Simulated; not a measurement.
**Relaxing glassy nearly rigid 75SiO2-25ZnO (mol %), from a frame at 1800 K (143 atoms)**

Aim: bring glassy nearly rigid 75SiO2-25ZnO (mol %), from a frame at 1800 K (143 atoms) to a nearby minimum of the energy and see what moves.

Calculated with an electronic-structure code; Kohn-Sham DFT, revPBE, PAW (set soft_2), plane waves.

This is a report of a sequence of runs, with most program output left out.

## (1) Set-up

The cell holds 143 atoms: 39 Si, 13 Zn and 91 O. Its edges and angles: a = 12.772 Å, b = 12.772 Å, c = 12.772 Å, α = 90.0°, β = 90.0°, γ = 90.0°. 143 atoms (39 Si, 13 Zn, 91 O) placed at random at 2.71 g/cm³, melted at 4000 K for 10 ps at fixed volume with the Morse and Coulomb pair potential with partial charges (Pedone, Malavasi, Menziani, Cormack and Segre, J. Phys. Chem. B 110, 11780 (2006)). Snapshot at the end of a hold of 10 ps at 1800 K and fixed volume.

Before any run, some limits are plain. The network of bonds at the start is that of the classical potential that made the cell. Only the Γ point is sampled, in a cell whose shortest periodic width is 13 Å.

## (2) Single point at the start

A single point comes first, to see the forces before anything moves.

The input, input.yaml:

```yaml
crystal:
  lattice:
    - [12.7717, 0.0, 0.0]
    - [0.0, 12.7717, 0.0]
    - [0.0, 0.0, 12.7717]
  atoms:
    - { symbol: Si, position: [0.2731, 0.99105, 0.86372] }
    - { symbol: Si, position: [0.86308, 0.31473, 0.05079] }
    - { symbol: Si, position: [0.38924, 0.07841, 0.08113] }
    - { symbol: Si, position: [0.53052, 0.41814, 0.02064] }
    - { symbol: Si, position: [0.79096, 0.07328, 0.98851] }
    - { symbol: Si, position: [0.1296, 0.75325, 0.29716] }
    - { symbol: Si, position: [0.33588, 0.24506, 0.24016] }
    - { symbol: Si, position: [0.0467, 0.55778, 0.16584] }
    - { symbol: Si, position: [0.60962, 0.113, 0.45576] }
    - { symbol: Si, position: [0.5416, 0.24449, 0.75952] }
    - { symbol: Si, position: [0.98825, 0.11139, 0.27476] }
    - { symbol: Si, position: [0.60262, 0.33269, 0.53833] }
    - { symbol: Si, position: [0.55482, 0.79992, 0.41977] }
    - { symbol: Si, position: [0.08566, 0.53134, 0.70678] }
    - { symbol: Si, position: [0.0006, 0.12508, 0.52987] }
    - { symbol: Si, position: [0.06943, 0.37475, 0.5064] }
    - { symbol: Si, position: [0.74936, 0.38915, 0.83776] }
    - { symbol: Si, position: [0.62525, 0.83788, 0.18801] }
    - { symbol: Si, position: [0.8112, 0.38778, 0.44745] }
    - { symbol: Si, position: [0.18298, 0.21533, 0.84859] }
    - { symbol: Si, position: [0.95397, 0.74276, 0.68722] }
    - { symbol: Si, position: [0.77381, 0.02679, 0.28738] }
    - { symbol: Si, position: [0.37383, 0.11485, 0.44655] }
    - { symbol: Si, position: [0.74, 0.30114, 0.25505] }
    - { symbol: Si, position: [0.05576, 0.84549, 0.88241] }
    - { symbol: Si, position: [0.88583, 0.82584, 0.29747] }
    - { symbol: Si, position: [0.35972, 0.37781, 0.85244] }
    - { symbol: Si, position: [0.7559, 0.60419, 0.70539] }
    - { symbol: Si, position: [0.11028, 0.34889, 0.27165] }
    - { symbol: Si, position: [0.31767, 0.59802, 0.73045] }
    - { symbol: Si, position: [0.49271, 0.42013, 0.23654] }
    - { symbol: Si, position: [0.4987, 0.98858, 0.78442] }
    [... 105 atom lines left out ...]
    - { symbol: O, position: [0.32638, 0.05151, 0.97014] }
    - { symbol: O, position: [0.0703, 0.27617, 0.79068] }
    - { symbol: O, position: [0.60055, 0.83467, 0.30495] }
    - { symbol: O, position: [0.55262, 0.92942, 0.67928] }
    - { symbol: O, position: [0.3518, 0.58426, 0.61487] }
    - { symbol: O, position: [0.63478, 0.0439, 0.55297] }
kpoints:
  mp_grid: { grid: [1, 1, 1] }
hamiltonian:
  xc: revpbe
scf:
  occupations: { method: fermi_dirac, width: 0.05 }
output:
  forces: true
```

Started as:

```console
$ dft run input.yaml --threads 4 --pin off --max-ram 8192MiB --backend cpu --events-out ev --progress --plain --runs-dir out
```

Run time: 39 s. Hardware: 4 threads of Arm Neoverse V1, shared host; peak memory 3.1 GiB; 2.5 min of CPU time.

Numbers from this run:

- free energy: -119909.8560 eV
- free energy per atom: -838.5305 eV/atom
- SCF cycles: 11
- r.m.s. force component: 2.729 eV/Å
- longest force: 11.6 eV/Å
- Fermi energy: 4.468 eV

The r.m.s. force component of 2.7 eV/Å sets the starting point.

Neighbours are counted within 2.16 Å (O-Si), 2.50 Å (O-Zn).

Length of the force by element and coordination:

```
element  coordination  atoms  mean length of the force (eV/Å)  spread  least  most
      O           all     91                             3.61    2.37  0.622  11.6
      O             2     72                             3.70    2.40  0.624  11.6
      O             3     19                             3.26    2.21  0.622  9.00
     Si           all     39                             5.68    2.23   1.45  11.5
     Zn           all     13                             1.71   0.826  0.734  3.40
     Zn             3      7                             1.80   1.000  0.734  3.40
     Zn             4      6                             1.61   0.540  0.777  2.27
```

## (3) Relaxation

With the cell held, the atoms are moved downhill towards a nearby minimum.

Edit input.yaml of step 2 so:

```diff
@@ -15 +15,4 @@
   forces: true
+relax:
+  f_tol: 0.05
+  max_steps: 120
```

The job ended after 13 min (4 threads; peak memory 3.2 GiB).

Relaxation path (22 of 25):

```
step  energy less that of the first step (eV)  largest force component (eV/Å)
   1                                   0.0000                          9.2091
   2                                 -23.1729                          5.6997
   3                                 -37.7887                          1.7547
   4                                 -41.0665                          0.9765
   6                                 -43.5112                          0.4325
   7                                 -44.0041                          0.4171
   8                                 -44.3887                          0.4750
   9                                 -44.6546                          0.4821
  10                                 -44.8129                          0.6082
  11                                 -45.0228                          0.4485
  12                                 -45.2500                          0.3703
  14                                 -45.4844                          1.1273
  15                                 -45.6606                          0.3059
  16                                 -45.7416                          0.2280
  17                                 -45.8237                          0.2311
  18                                 -45.9208                          0.4632
  19                                 -46.0334                          0.5552
  20                                 -46.1275                          0.2232
  22                                 -46.1339                          0.2208
  23                                 -46.1776                          0.1520
  24                                 -46.1805                          0.1227
  25                                 -46.1871                          0.0430
```

Relaxation step 22 was tried and not accepted.

The atoms that moved most (Å):

```
atom      dx      dy      dz  length
Zn47  -1.169   0.549   1.026   1.649
Zn43   0.229   0.244   1.248   1.292
Zn41   0.516   0.545   0.920   1.188
Zn46   0.166  -1.080  -0.263   1.124
O115   0.512   0.812   0.503   1.084
 O80   0.537  -0.437  -0.830   1.081
 O78   0.320  -0.174   0.982   1.047
 O65   0.379   0.859  -0.400   1.021
```

The relaxation changed the energy by -323 meV/atom, and atoms moved by 0.52 Å r.m.s., 1.6 Å at most.

## (4) Distances and neighbours after relaxation

Bonds before and after, by the cutoffs listed below:

```
pair  bonds before  bonds after  mean before (Å)  mean after (Å)  spread before (Å)  spread after (Å)
O-Si           155          156            1.642           1.645              0.113             0.021
O-Zn            45           42            2.083           1.987              0.190             0.138
```

Density 2.71 g/cm³, 14.57 Å³ an atom.

Pair distribution functions g(r), in bins of 0.2 Å:

```
r (Å)  total   O-O   O-Si  O-Zn  Si-Si  Si-Zn  Zn-Zn
 1.50   0.13  0.00   0.38  0.00   0.00   0.00   0.00
 1.70   4.60  0.00  13.11  0.45   0.00   0.00   0.00
 1.90   0.45  0.00   0.00  3.91   0.00   0.00   0.00
 2.10   0.32  0.00   0.00  2.79   0.00   0.00   0.00
 2.30   0.04  0.00   0.00  0.39   0.00   0.00   0.00
 2.50   0.32  0.76   0.00  0.11   0.00   0.00   0.00
 2.70   2.27  5.53   0.00  0.19   0.00   0.24   0.00
 2.90   0.61  0.65   0.03  0.75   1.53   2.12   3.40
 3.10   0.73  0.56   0.22  0.44   4.01   1.36   1.03
 3.30   0.91  0.94   0.56  0.64   1.86   2.42   0.89
 3.50   0.99  0.80   1.42  0.74   0.00   1.33   2.33
 3.70   0.78  0.56   1.12  0.98   0.24   0.24   2.17
 3.90   1.00  0.74   1.56  0.83   0.50   0.43   0.66
 4.10   1.35  0.80   2.10  1.79   0.77   0.58   0.56
 4.30   1.18  0.71   1.77  1.36   1.00   0.89   0.00
 4.50   0.90  0.86   0.74  1.21   1.02   1.37   0.98
 4.70   0.98  1.04   0.74  1.34   0.99   1.18   0.89
 4.90   1.01  1.28   0.66  0.85   1.26   1.29   0.40
 5.10   1.20  1.67   0.75  1.02   1.17   1.05   1.15
 5.30   1.01  1.21   0.68  0.79   1.48   1.33   1.04
 5.50   1.01  1.08   0.89  1.00   1.19   1.07   0.65
 5.70   0.92  0.82   0.95  0.88   1.11   1.16   1.50
 5.90   1.02  0.97   1.10  1.03   0.88   1.12   1.69
 6.10   0.87  0.71   1.03  0.96   0.85   0.92   0.80
 6.30   1.01  0.90   1.19  1.16   0.55   1.15   0.73
```

Bonds by pair of elements; cutoffs follow the first minimum of g(r), held within bounds set by covalent radii, and pairs that aren't listed don't count as bonded:

```
pair A-B  cutoff (Å)  bonds  mean length (Å)  spread (Å)  shortest (Å)  B about A  A about B
    O-Si        2.08    156             1.65       0.021          1.60       1.71          4
    O-Zn         2.5     42             1.99       0.138          1.77      0.462       3.23
```

How many atoms have how many bonded neighbours:

```
element  mean   2   3   4
      O  2.18  75  16   0
     Si     4   0   0  39
     Zn  3.23   1   8   4
```

Bond angles, per cent of each kind in bins of 5°:

```
angle (°)  O-Si-O  Si-O-Si  O-Zn-O  Si-O-Zn  Zn-O-Zn
    75–80     0.0      0.0     6.1      0.0      0.0
    80–85     0.0      0.0     4.1      0.0      0.0
    85–90     0.0      0.0     6.1      2.3      7.1
    90–95     0.0      0.0     2.0      2.3      7.1
   95–100     0.9      0.0     6.1      4.5     21.4
  100–105    14.5      0.0    12.2      4.5      7.1
  105–110    39.3      0.0    16.3     11.4      0.0
  110–115    34.2      0.0     8.2     13.6      7.1
  115–120    10.7      4.6     4.1     11.4      0.0
  120–125     0.4      3.1     4.1      2.3     14.3
  125–130     0.0      6.2     0.0     11.4     14.3
  130–135     0.0     21.5     6.1      6.8     14.3
  135–140     0.0     15.4     6.1     13.6      0.0
  140–145     0.0     10.8     4.1      6.8      7.1
  145–150     0.0     10.8     2.0      2.3      0.0
  150–155     0.0      7.7     4.1      4.5      0.0
  155–160     0.0      6.2     2.0      2.3      0.0
  160–165     0.0      1.5     2.0      0.0      0.0
  165–170     0.0      7.7     0.0      0.0      0.0
  170–175     0.0      4.6     4.1      0.0      0.0
```

Bond angles (no mean is given where the spread exceeds 20°):

```
  angle  count  mean (°)  spread (°)
 O-Si-O    234       110         4.3
Si-O-Si     65       143          14
 O-Zn-O     49         -           -
Si-O-Zn     44       123          17
Zn-O-Zn     14       113        17.3
```

Oxygen atoms by the number of network formers (Si, P, Ge, B, Al, As, Ga) bound to them:

```
network formers bound to O  O atoms  per cent
                         0        0         0
                         1       26      28.6
                         2       65      71.4
```

Network units: each former by its oxygen neighbours and how many of them bridge to another former:

```
former  O neighbours  bridging O  atoms
    Si             4           2      4
    Si             4           3     18
    Si             4           4     17
```

Bond length by coordination (bonds to H left out):

```
element  coordination  atoms  mean bond length (Å)
      O             2     75                  1.66
      O             3     16                  1.90
     Zn             2      1                  1.77
     Zn             3      8                  1.96
     Zn             4      4                  2.05
```

Rings of the network by King's shortest-path rule, up to 12 atoms, one path for each pair of neighbours; H, halogens, alkali and alkaline-earth atoms are left out, and the last column divides by all other atoms, bonded or not:

```
ring size (atoms)  rings  per network atom
                4      3             0.021
                6      6             0.042
                8     15             0.105
               10     23             0.161
               12     36             0.252
```

For some of the pairs, g(r) has its first main peak near 2.7 Å (O-O), 1.6 Å (O-Si), 1.9 Å (O-Zn) and 3.1 Å (Si-Si). Counting bonds as in the table, 82 % of O atoms have 2, all Si atoms have 4 and 62 % of Zn atoms have 3 bonded neighbours. The O-Si-O angle averages 110° with a spread of 4°. Counting bonds to Si alone, not to Zn, 71 % of the oxygens join two of these atoms and 29 % one. The commonest Si unit has 4 oxygens, 3 of them shared with other formers (18 of 39 atoms). Rings of 12 atoms are the most common (43 % of those counted); sizes run from 4 to 12, where the search stops.

[end of part 1 of 2]

[Logs are printed without paths, hosts, clocks, repeated set-up lines and the standing remarks that a program may print on its own settings, such as how far it seeks lower states.]

[Hosts, paths, dates, database ids (printed as entryN), source tags and the programs' standing remarks are cut or masked in the printed files.]
